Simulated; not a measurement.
# Sb_Ga in GaN (F-43m), charge −1

One charge state (−1) of a substitutional impurity in GaN (F-43m), run in a cell of 54 host atoms with 1 Ga taken out and 1 Sb put in.

Method: plane-wave PAW DFT, r2SCAN; relaxation and single points of a defect supercell at fixed charge in a uniform background.

**1. The starting structure**

The cell holds 54 atoms: 26 Ga, 27 N and 1 Sb. Its edges and angles: a = 9.542 Å, b = 9.542 Å, c = 9.542 Å, α = 60.0°, β = 60.0°, γ = 60.0°. It derives from GaN (space group F-43m). Nearest the centre at fractional (0.333, 0.667, 0.667): Sb35 at 0.00 Å, N30 at 1.95 Å, N18 at 1.95 Å, N34 at 1.95 Å, N36 at 1.95 Å, Ga33 at 3.18 Å, Ga17 at 3.18 Å, Ga29 at 3.18 Å. The cell carries charge −1.

Structure file:

```xyz
54
Lattice="0.0000 6.7473 6.7473 6.7473 0.0000 6.7473 6.7473 6.7473 0.0000" Properties=species:S:1:pos:R:3 pbc="T T T"
Ga    0.0000    0.0000    0.0000
N     1.1245    1.1245    1.1245
Ga    2.2491    2.2491    0.0000
N     3.3736    3.3736    1.1245
Ga    4.4982    4.4982    0.0000
N     5.6227    5.6227    1.1245
Ga    2.2491    0.0000    2.2491
N     3.3736    1.1245    3.3736
Ga    4.4982    2.2491    2.2491
N     5.6227    3.3736    3.3736
Ga    6.7473    4.4982    2.2491
N     7.8718    5.6227    3.3736
Ga    4.4982    0.0000    4.4982
N     5.6227    1.1245    5.6227
Ga    6.7473    2.2491    4.4982
N     7.8718    3.3736    5.6227
Ga    8.9964    4.4982    4.4982
N    10.1209    5.6227    5.6227
Ga    0.0000    2.2491    2.2491
N     1.1245    3.3736    3.3736
Ga    2.2491    4.4982    2.2491
N     3.3736    5.6227    3.3736
Ga    4.4982    6.7473    2.2491
N     5.6227    7.8718    3.3736
Ga    2.2491    2.2491    4.4982
N     3.3736    3.3736    5.6227
Ga    4.4982    4.4982    4.4982
N     5.6227    5.6227    5.6227
Ga    6.7473    6.7473    4.4982
N     7.8718    7.8718    5.6227
Ga    4.4982    2.2491    6.7473
N     5.6227    3.3736    7.8718
Ga    6.7473    4.4982    6.7473
N     7.8718    5.6227    7.8718
Sb    8.9964    6.7473    6.7473
N    10.1209    7.8718    7.8718
Ga    0.0000    4.4982    4.4982
N     1.1245    5.6227    5.6227
Ga    2.2491    6.7473    4.4982
N     3.3736    7.8718    5.6227
Ga    4.4982    8.9964    4.4982
N     5.6227   10.1209    5.6227
Ga    2.2491    4.4982    6.7473
N     3.3736    5.6227    7.8718
Ga    4.4982    6.7473    6.7473
N     5.6227    7.8718    7.8718
Ga    6.7473    8.9964    6.7473
N     7.8718   10.1209    7.8718
Ga    4.4982    4.4982    8.9964
N     5.6227    5.6227   10.1209
Ga    6.7473    6.7473    8.9964
N     7.8718    7.8718   10.1209
Ga    8.9964    8.9964    8.9964
N    10.1209   10.1209   10.1209
```

Screening for the image-charge correction: ε∞ = 6.00, ε0 = 10.56, computed on the host (DFPT, PBEsol, on the r2SCAN cell), and a cell off the functional's own equilibrium shifts the ionic part.

The cell's shortest repeat is 9.5 Å.

Spin is on, and the cell's moment is fixed at 1 μB.

**2. Relaxation, r2SCAN**

Random displacements of about 0.05 Å break the site symmetry at the start, so that the relaxation can reach a distorted minimum if there is one. Forces are taken on a 2×2×2 shifted mesh. The cell holds 1 electron more than the neutral one, with a uniform background that keeps it neutral on the whole. The electron count is odd, so at least one spin is unpaired; this run locks the moment at 1 μB.

Contents of qm1_M1.relax/input.yaml:

```yaml
crystal:
  lattice:
    - [0.0, 6.74729083, 6.74729083]
    - [6.74729083, 0.0, 6.74729083]
    - [6.74729083, 6.74729083, 0.0]
  atoms:
    - { symbol: Ga, position: [0.0, 0.0, 0.0] }
    - { symbol: "N", position: [0.08333333, 0.08333333, 0.08333333] }
    - { symbol: Ga, position: [0.0, 0.0, 0.33333333] }
    - { symbol: "N", position: [0.08333333, 0.08333333, 0.41666667] }
    - { symbol: Ga, position: [0.0, 0.0, 0.66666667] }
    - { symbol: "N", position: [0.08333333, 0.08333333, 0.75] }
    - { symbol: Ga, position: [0.0, 0.33333333, 0.0] }
    - { symbol: "N", position: [0.08333333, 0.41666667, 0.08333333] }
    - { symbol: Ga, position: [0.0, 0.33333333, 0.33333333] }
    - { symbol: "N", position: [0.08333333, 0.41666667, 0.41666667] }
    - { symbol: Ga, position: [0.0, 0.33333333, 0.66666667] }
    - { symbol: "N", position: [0.08333333, 0.41666667, 0.75] }
    - { symbol: Ga, position: [0.0, 0.66666667, 0.0] }
    - { symbol: "N", position: [0.08333333, 0.75, 0.08333333] }
    - { symbol: Ga, position: [0.0, 0.66666667, 0.33333333] }
    - { symbol: "N", position: [0.08333333, 0.75, 0.41666667] }
    - { symbol: Ga, position: [0.0, 0.66666667, 0.66666667] }
    - { symbol: "N", position: [0.08333333, 0.75, 0.75] }
    - { symbol: Ga, position: [0.33333333, 0.0, 0.0] }
    - { symbol: "N", position: [0.41666667, 0.08333333, 0.08333333] }
    - { symbol: Ga, position: [0.33333333, 0.0, 0.33333333] }
    - { symbol: "N", position: [0.41666667, 0.08333333, 0.41666667] }
    - { symbol: Ga, position: [0.33333333, 0.0, 0.66666667] }
    - { symbol: "N", position: [0.41666667, 0.08333333, 0.75] }
    - { symbol: Ga, position: [0.33333333, 0.33333333, 0.0] }
    - { symbol: "N", position: [0.41666667, 0.41666667, 0.08333333] }
    - { symbol: Ga, position: [0.33333333, 0.33333333, 0.33333333] }
    - { symbol: "N", position: [0.41666667, 0.41666667, 0.41666667] }
    - { symbol: Ga, position: [0.33333333, 0.33333333, 0.66666667] }
    - { symbol: "N", position: [0.41666667, 0.41666667, 0.75] }
    - { symbol: Ga, position: [0.33333333, 0.66666667, 0.0] }
    - { symbol: "N", position: [0.41666667, 0.75, 0.08333333] }
    - { symbol: Ga, position: [0.33333333, 0.66666667, 0.33333333] }
    - { symbol: "N", position: [0.41666667, 0.75, 0.41666667] }
    - { symbol: Sb, position: [0.33333333, 0.66666667, 0.66666667] }
    - { symbol: "N", position: [0.41666667, 0.75, 0.75] }
    - { symbol: Ga, position: [0.66666667, 0.0, 0.0] }
    - { symbol: "N", position: [0.75, 0.08333333, 0.08333333] }
    - { symbol: Ga, position: [0.66666667, 0.0, 0.33333333] }
    - { symbol: "N", position: [0.75, 0.08333333, 0.41666667] }
    - { symbol: Ga, position: [0.66666667, 0.0, 0.66666667] }
    - { symbol: "N", position: [0.75, 0.08333333, 0.75] }
    - { symbol: Ga, position: [0.66666667, 0.33333333, 0.0] }
    - { symbol: "N", position: [0.75, 0.41666667, 0.08333333] }
    - { symbol: Ga, position: [0.66666667, 0.33333333, 0.33333333] }
    - { symbol: "N", position: [0.75, 0.41666667, 0.41666667] }
    - { symbol: Ga, position: [0.66666667, 0.33333333, 0.66666667] }
    - { symbol: "N", position: [0.75, 0.41666667, 0.75] }
    - { symbol: Ga, position: [0.66666667, 0.66666667, 0.0] }
    - { symbol: "N", position: [0.75, 0.75, 0.08333333] }
    - { symbol: Ga, position: [0.66666667, 0.66666667, 0.33333333] }
    - { symbol: "N", position: [0.75, 0.75, 0.41666667] }
    - { symbol: Ga, position: [0.66666667, 0.66666667, 0.66666667] }
    - { symbol: "N", position: [0.75, 0.75, 0.75] }
  host:
    repeats: [3, 3, 3]
    atoms:
      - { symbol: Ga, position: [0.0, 0.0, 0.0] }
      - { symbol: "N", position: [0.25, 0.25, 0.25] }
total_charge: -1
basis:
  ecutwfc: 500
  xc_grid: 2
hamiltonian:
  xc: r2scan
  pseudopotentials: { kind: paw, paw: { folder: soft_1 } }
kpoints:
  mp_grid: { grid: [2, 2, 2], shift: [0.5, 0.5, 0.5] }
magnetization:
  spin_polarized: true
  initial_magnetization: 1
  spin_locking: { lock_magnetization: hard }
scf:
  occupations: { method: fixed }
  max_iter: 100
output:
  forces: true
  charged_corrections:
    epsilon: 6.0
    static_epsilon: 10.56
    defect_position: [0.333333, 0.666667, 0.666667]
relax:
  f_tol: 0.02
  max_steps: 80
  random_displacement: { amplitude: 0.05, seed: 3481 }
checkpoint:
  write: "../qm1_M1.relax.run"
  compress: false
  write_wavefunctions: true
  write_every: 100000
```

The run is started by

```
dft run input.yaml --threads 4 --pin off --max-ram 15073MiB --backend cpu --events-out ev --progress --plain --runs-dir out
```

Numbers of over 12 decimals in the logs are rounded to 6 here.

The log of the run:

```text
[... repeated set-up lines and file paths are left out, and long positions are rounded to six places ...]
Warning: This run holds its total moment fixed (magnetization.spin_locking.lock_magnetization: hard) and mixes its density by anderson or broyden (scf.mixing.algorithm, typed or taken by auto). [...]
Engine: dft, aarch64-unknown-linux-gnu
Pseudopotentials: kind: paw
Pseudopotential: Ga, paw, valence charge 13, recommended cutoff 500 eV (meta_gga), soft_1/Ga.paw
Pseudopotential: N, paw, valence charge 5, recommended cutoff 500 eV (meta_gga), soft_1/N.paw
Pseudopotential: Sb, paw, valence charge 15, recommended cutoff 500 eV (meta_gga), soft_1/Sb.paw
Functional definition: r2SCAN
  parameter k0 = 0.174
  parameter k1 = 0.065
  parameter a1 = 4.9479
  exchange = r2scan_x(k0 = k0, k1 = k1, a1 = a1)
  correlation = r2scan_c
Crystal: 54 atoms, lattice volume = 614.353 Å³
Basis set: ecut = 500 eV, 15593 PW (Γ), exchange–correlation on 144×144×144 points (8 copies of the dense FFT grid, shifted against one another)
Bands: 299, of which v1, the nominal top of the filled ones, is band 245 counted from 1 (244 counted from 0)
Symmetry: 1 space group operations
k-points: 4 of 8 (time reversal used)
Non-local potential: Ga, projectors of the file, l = 0: 2, l = 1: 2, l = 2: 3, l = 3: 1
Non-local potential: N, projectors of the file, l = 0: 2, l = 1: 2, l = 2: 1
Non-local potential: Sb, projectors of the file, l = 0: 2, l = 1: 2, l = 2: 2, l = 3: 1
PAW form: soft (Blöchl's): semilocal exchange-correlation on the pseudo side does not see the compensation charge
PAW frozen core: Ga, regenerated for the run's functional (the file was generated under x = pbe(κ = 0.804, μ = 0.219515), c = pbe(β = 0.066725))
PAW frozen core: N, regenerated for the run's functional (the file was generated under x = pbe(κ = 0.804, μ = 0.219515), c = pbe(β = 0.066725))
PAW frozen core: Sb, regenerated for the run's functional (the file was generated under x = pbe(κ = 0.804, μ = 0.219515), c = pbe(β = 0.066725))
PAW one-centre angular grid: Ga, 590 points (default); XC on 160 Gauss nodes
PAW one-centre angular grid: N, 302 points (default); XC on 160 Gauss nodes
PAW one-centre angular grid: Sb, 590 points (default); XC on 160 Gauss nodes
Initial density: superposition of atomic densities (chi_scale 0.1, normalization cell, long waves kept (reshape's long-wave potential 0.07 eV rms))
Starting moments: Σ|m| = 1 μB on 54 of 54 sites
Initial wavefunctions: pseudopotential atomic-orbital guess
Functional: x = r2scan, c = r2scan; τ floored in thin density (d = 2e-4 eV/Å³)
SCF iter   1: F=—  HF=-115462.399126 eV  |F-HF|=—  |Δ(HF+E_count)|=         —  Δρ=5.62e-2 (↑5.43e-2 ↓5.62e-2)  dr2=7.03e1  dr2_τ=2.05e0  dr2_m=2.68e-2  M=1.000 μB ∫|m|=1.032 μB  β_m=1.20  ethr=3.10e-3  ⟨swp⟩=4.2  Hψ=7108  notcnv=0  defer=398
preconditioner: auto → Resta (q_TF=auto, 2.626 Å⁻¹)  ε∞=4.4  [insulator: Δε(μ)=0.241 eV  Ē_g=17.989 eV  n_scr=168 (ndim 8)  ℏωp=33.1 eV  f_vac=0.000  ε∞_Penn≈4.4]
spin=Collinear: Resta preconditioning applied to the charge; magnetization (m = ρ↑ − ρ↓) channel mixes plain (no charge-response kernel on spin).
SCF iter   2: F=—  HF=-115451.236014 eV  |F-HF|=—  |Δ(HF+E_count)|=    1.12e1  Δρ=3.49e-2 (↑3.49e-2 ↓3.44e-2)  dr2=2.38e1  dr2_τ=1.04e-1  dr2_m=2.42e-3  M=1.000 μB ∫|m|=1.063 μB  β_m=1.20  ethr=3.10e-3  ⟨swp⟩=2.1  Hψ=4564  notcnv=0  defer=409  κ⁻¹=1.0e0(r=1)
SCF iter   3: F=—  HF=-115449.431858 eV  |F-HF|=—  |Δ(HF+E_count)|=    1.80e0  Δρ=1.68e-2 (↑1.68e-2 ↓1.68e-2)  dr2=3.52e0  dr2_τ=2.34e-2  dr2_m=4.64e-3  M=1.000 μB ∫|m|=1.043 μB  β_m=1.20  ethr=3.10e-3  ⟨swp⟩=2.8  Hψ=3952  notcnv=0  defer=414  κ⁻¹=7.0e-2(r=2)
SCF iter   4: F=—  HF=-115449.558392 eV  |F-HF|=—  |Δ(HF+E_count)|=   1.27e-1  Δρ=9.87e-3 (↑9.87e-3 ↓9.81e-3)  dr2=1.23e0  dr2_τ=1.15e-2  dr2_m=2.32e-4  M=1.000 μB ∫|m|=1.033 μB  β_m=1.20  ethr=7.20e-4  ⟨swp⟩=2.0  Hψ=2645  notcnv=0  defer=415  κ⁻¹=1.0e-2(r=3)
SCF iter   5: F=—  HF=-115449.511330 eV  |F-HF|=—  |Δ(HF+E_count)|=   4.71e-2  Δρ=2.11e-3 (↑1.94e-3 ↓2.11e-3)  dr2=5.93e-2  dr2_τ=6.70e-4  dr2_m=7.51e-4  M=1.000 μB ∫|m|=1.051 μB  β_m=1.20  ethr=2.51e-4  ⟨swp⟩=3.0  Hψ=3966  notcnv=0  defer=417  κ⁻¹=3.2e-4(r=4)
SCF iter   6: F=—  HF=-115449.541841 eV  |F-HF|=—  |Δ(HF+E_count)|=   3.05e-2  Δρ=1.34e-3 (↑1.22e-3 ↓1.34e-3)  dr2=2.04e-2  dr2_τ=1.50e-4  dr2_m=2.60e-4  M=1.000 μB ∫|m|=1.031 μB  β_m=1.20  ethr=1.21e-5  ⟨swp⟩=3.1  Hψ=3930  notcnv=0  defer=420  κ⁻¹=1.8e-4(r=5)
SCF iter   7: F=—  HF=-115449.552641 eV  |F-HF|=—  |Δ(HF+E_count)|=   1.08e-2  Δρ=8.79e-4 (↑8.79e-4 ↓8.73e-4)  dr2=9.32e-3  dr2_τ=5.49e-5  dr2_m=3.94e-5  M=1.000 μB ∫|m|=1.032 μB  β_m=1.20  ethr=4.18e-6  ⟨swp⟩=3.0  Hψ=3742  notcnv=0  defer=420  κ⁻¹=5.7e-5(r=6)
SCF iter   8: F=—  HF=-115449.557994 eV  |F-HF|=—  |Δ(HF+E_count)|=   5.35e-3  Δρ=2.31e-4 (↑1.70e-4 ↓2.31e-4)  dr2=5.25e-4  dr2_τ=5.44e-6  dr2_m=2.54e-5  M=1.000 μB ∫|m|=1.035 μB  β_m=1.20  ethr=1.91e-6  ⟨swp⟩=2.0  Hψ=4216  notcnv=0  defer=420  κ⁻¹=1.2e-5(r=7)
SCF iter   9: F=—  HF=-115449.557985 eV  |F-HF|=—  |Δ(HF+E_count)|=   9.42e-6  Δρ=1.19e-4 (↑1.19e-4 ↓1.16e-4)  dr2=2.14e-4  dr2_τ=1.27e-6  dr2_m=9.44e-7  M=1.000 μB ∫|m|=1.034 μB  β_m=1.20  ethr=1.07e-7  ⟨swp⟩=2.0  Hψ=2644  notcnv=0  defer=420  κ⁻¹=2.5e-6(r=8)
[...]
relax step   7: F+E_penalty+E_count = -115452.62799714 eV  Δ(F+E_penalty+E_count) = -3.244e-3 eV  max|allowed force component| = 6.849e-2 eV/Å  Δτ_max = 0.0245 Å  (9 SCF iters, dr2 threshold 7.73e-7 eV, accepted)
[...]
relax step   8: F+E_penalty+E_count = -115452.63045188 eV  Δ(F+E_penalty+E_count) = -2.455e-3 eV  max|allowed force component| = 1.055e-2 eV/Å  Δτ_max = 0.0177 Å  (9 SCF iters, accepted)
NSCF: frozen V_eff on 4 k-points
the band table was solved once a step of the walk had ended and its energy, with any forces and stress, was formed, with the checks that follow a solve (9418 applications of the Hamiltonian). They found nothing against the state; [...]
iter 1 solved again at ethr=7.29e-12 eV; its pass at ethr=3.10e-3 eV (dr2=3.57e-8 eV) is discarded
SCF iter   1: F=—  HF=-115452.630452 eV  |F-HF|=—  |Δ(HF+E_count)|=         —  Δρ=1.55e-6 (↑1.55e-6 ↓1.53e-6)  dr2=3.57e-8  dr2_τ=2.56e-10  dr2_m=3.60e-10  M=1.000 μB ∫|m|=1.078 μB  β_m=1.20  ethr=7.29e-12  ⟨swp⟩=1.0  Hψ=6640  notcnv=0
SCF iter   2: F=-115452.630452 eV  HF=-115452.630452 eV  |F-HF|=1.75e-8  |Δ(HF+E_count)|=   1.75e-8  Δρ=1.21e-6 (↑1.21e-6 ↓1.17e-6)  dr2=2.26e-8  dr2_τ=1.33e-10  dr2_m=3.54e-11  M=1.000 μB ∫|m|=1.078 μB  ethr=7.29e-12  ⟨swp⟩=3.0  Hψ=5571  notcnv=0
SCF 9 converged in 2 iterations: F = -115452.630452 eV  dr2 = 2.26e-8
NSCF: frozen V_eff on 4 k-points
the band table was solved once a step of the walk had ended and its energy, with any forces and stress, was formed, with the checks that follow a solve (7168 applications of the Hamiltonian). They found nothing against the state; [...]
SCF converged after 2 iterations
Stability not checked: this state was not tested for a lower state beside it, because the mixer in use, unlike msr1, does not test its closes by its own steps (another_mixer; see scf.mixing.algorithm and scf.lower_state_search)
Magnetization: 1.0000 μB (245.0000 up, 244.0000 down)
Absolute magnetization: 1.0847 μB (∫|ρ↑−ρ↓|, with the PAW one-centre terms)
Spin contamination: 0.0042 ħ² per cell (⟨S²⟩ above its minimum at these occupations)
Per-site moments (μB) at R_I (Å): [(0.000761157, 0.803428), (0.00376737, 0.802240), (0.00111242, 0.797159), [... 51 left out ...]
Free energy (F): -115452.630452 eV
Harris-Foulkes:  -115452.630452 eV  (|F-HF|=1.75e-8)
Internal energy: -115452.630452 eV  (E = F + TS)
E sigma→0 (E₀):  -115452.630452 eV
Fermi energy:    12.800419 (↑ 12.841110, ↓ 12.068226) eV
--- Per-component energies (eV) ---
  E_band       = -411.304867
  E_kinetic    = 6579.942984
  E_local      = -38077.814994  (includes V_loc(G=0)·N_el)
  E_nonlocal   = -949.291860
  E_hartree    = 23906.936040
  E_xc         = -3180.088026
  E_vxc        = -3845.646786  (∫ρ·V_xc dr)
  E_paw        = -60373.221092  (= ΣΔE_a)
  E_vpaw       = -12142.948719  (= ΣTr[D̂ρ^β])
  E_aug_tail   = 0.000528  (compensation charges beyond the density's cutoff)
  E_vtau       = 210.582084  (kinetic-family band-sum trace: ∫τ·v_τ [+ j·A + Jᵃ·Aᵃ] dr)
  E_ewald      = -43341.822140
  E_core_change = -17.271892  (= ΣΔE_core)
  E_smearing   = -0.000000  (= −TS)
  E_closure    = 0.000000  (closes the sum)
  E_deformation_potential = -18.333498  (in the stress; not in F)
  Σ components = -115452.630452   (vs F -115452.630452, Δ=0.00e0)
--- Forces (eV/Å), atoms counted from 1 ---
  atom   1  Ga     0.00187134    -0.00324764     0.00112889
  atom   2  N      0.00161724     0.00292750    -0.00047165
  [... 14 atoms left out ...]
  atom  17  Ga    -0.00177947     0.00097418     0.00071711
  atom  18  N     -0.00160418     0.00256485     0.00380048
  [... 6 atoms left out ...]
  atom  25  Ga    -0.00307371    -0.00551945     0.00715362
  [... 3 atoms left out ...]
  atom  29  Ga    -0.00273498    -0.01066977    -0.00349236
  atom  30  N      0.00600703     0.00251177     0.00558381
  [... 2 atoms left out ...]
  atom  33  Ga     0.00137667     0.00145254    -0.00229985
  atom  34  N      0.00413387     0.00464907    -0.00144932
  atom  35  Sb     0.00239782     0.00039132     0.00429029
  atom  36  N     -0.00420564    -0.00574814    -0.00314301
  [... 10 atoms left out ...]
  atom  47  Ga     0.00591224    -0.00494280    -0.00323307
  [... 7 atoms left out ...]
  max |Σ_I F_I| component: 6.11e-3 eV/Å
--- Charged-cell corrections in eV (Makov–Payne, q = -1.000 e, ε = 10.560) ---
  F (periodic)     = -115452.630452  (uncorrected; the corrections below are reported, never added to it)
  E_corr1          = +0.231646  (monopole, q²α_M/2εL)
  F Makov-Payne    = -115452.398806  (F + E_corr1; no measured alignment; for a localised charge, not one spread in a band: unchecked)
  no potential alignment in this run, which stands beside a crystal: run the host's input off dft write-host-input, and read the two finished runs by dft place-levels (neither reads a slab, a wire or a sheet, whose cell leaves a vacuum)
--- Band table (eV; the first three rows and the last of 8) ---
  k-point 0 ↑: bands = ["-18.5322", "-18.5322", "-18.3890", "-18.3890", [... 291 left out ...] "19.3666", "19.3911", "19.3917", "19.9586"]
  k-point 1 ↑: bands = ["-18.5322", "-18.5322", "-18.3890", "-18.3890", [... 291 left out ...] "18.9796", "19.1087", "19.4248", "19.6696"]
  [... further k-points left out ...]
--- Relaxed structure (8 steps of the walk, 8 accepted, 0 SCFs on fresh bases) ---
  F+E_penalty+E_count = -115452.63045188 eV   max|allowed force component| = 1.055e-2 eV/Å
  atoms:
    - { symbol: Ga, position: [0.000114, -0.000296, 0.001568] }
    - { symbol: N, position: [0.083347, 0.083274, 0.085018] }
    [... 14 atoms left out ...]
    - { symbol: Ga, position: [-0.000115, 0.665881, 0.667668] }
    - { symbol: N, position: [0.044461, 0.766848, 0.768711] }
    [... 6 atoms left out ...]
    - { symbol: Ga, position: [0.334470, 0.327845, 0.008281] }
    [... 3 atoms left out ...]
    - { symbol: Ga, position: [0.332759, 0.332958, 0.667751] }
    - { symbol: N, position: [0.433706, 0.377546, 0.768724] }
    [... 2 atoms left out ...]
    - { symbol: Ga, position: [0.332671, 0.665904, 0.334824] }
    - { symbol: N, position: [0.433648, 0.766866, 0.379458] }
    - { symbol: Sb, position: [0.317446, 0.650551, 0.652473] }
    - { symbol: N, position: [0.419616, 0.752652, 0.754606] }
    [... 10 atoms left out ...]
    - { symbol: Ga, position: [0.673258, 0.327853, 0.669488] }
    [... 7 atoms left out ...]
```

Wall time 16 min (4 threads of Arm Neoverse V2, shared host); peak memory 6.2 GiB; 61 min of CPU time.

Relaxation path:

| step | energy less that of the first step (eV) | largest force component (eV/Å) |
| --- | --- | --- |
| 1 | 0.0000 | 2.4100 |
| 2 | -1.9195 | 1.3507 |
| 3 | -2.8066 | 0.5166 |
| 4 | -2.9980 | 0.3359 |
| 5 | -3.0092 | 0.4670 |
| 6 | -3.0665 | 0.1112 |
| 7 | -3.0698 | 0.0685 |
| 8 | -3.0722 | 0.0106 |

The atoms that moved most (Å, from the sites as typed, ahead of the random displacement, the mean shift of all atoms taken out):

| atom | dx | dy | dz | length |
| --- | --- | --- | --- | --- |
| Sb35 | -0.210 | -0.209 | -0.210 | 0.363 |
| N30 | -0.143 | 0.235 | -0.143 | 0.310 |
| N18 | 0.235 | -0.142 | -0.142 | 0.309 |
| N34 | -0.142 | -0.143 | 0.235 | 0.309 |
| N36 | 0.044 | 0.045 | 0.044 | 0.077 |
| Ga25 | 0.014 | 0.057 | -0.023 | 0.063 |
| Ga47 | -0.023 | 0.057 | 0.014 | 0.063 |
| Ga21 | 0.014 | -0.024 | 0.057 | 0.063 |

The largest force component ends at 0.0106 eV/Å, within the tolerance of 0.02 eV/Å. The energy fell by 3.07 eV, counted from the randomly displaced start.

Neighbours of Sb35 at the end:

```
atom  distance (Å)
 N18         2.167
 N30         2.168
 N34         2.168
 N36         2.387
Ga17         2.892
Ga29         2.892
Ga33         2.893
Ga51         3.260
Ga13         3.260
Ga47         3.261
Ga25         3.261
 Ga5         3.261
Ga21         3.261
```

(Part 1 of 2 ends here.)

[Logs are printed without paths, hosts, clocks, repeated set-up lines and the standing remarks that a program may print on its own settings, such as how far it seeks lower states.]

[Hosts, paths, dates, database ids (printed as entryN), source tags and the programs' standing remarks are cut or masked in the printed files.]

[A defect's name tells the site on which it was built; relaxed atoms can leave that site.]

[For some hosts the program warned that the k-mesh of the response run may be too coarse for force constants and the static dielectric constant; such warnings are not shown here.]
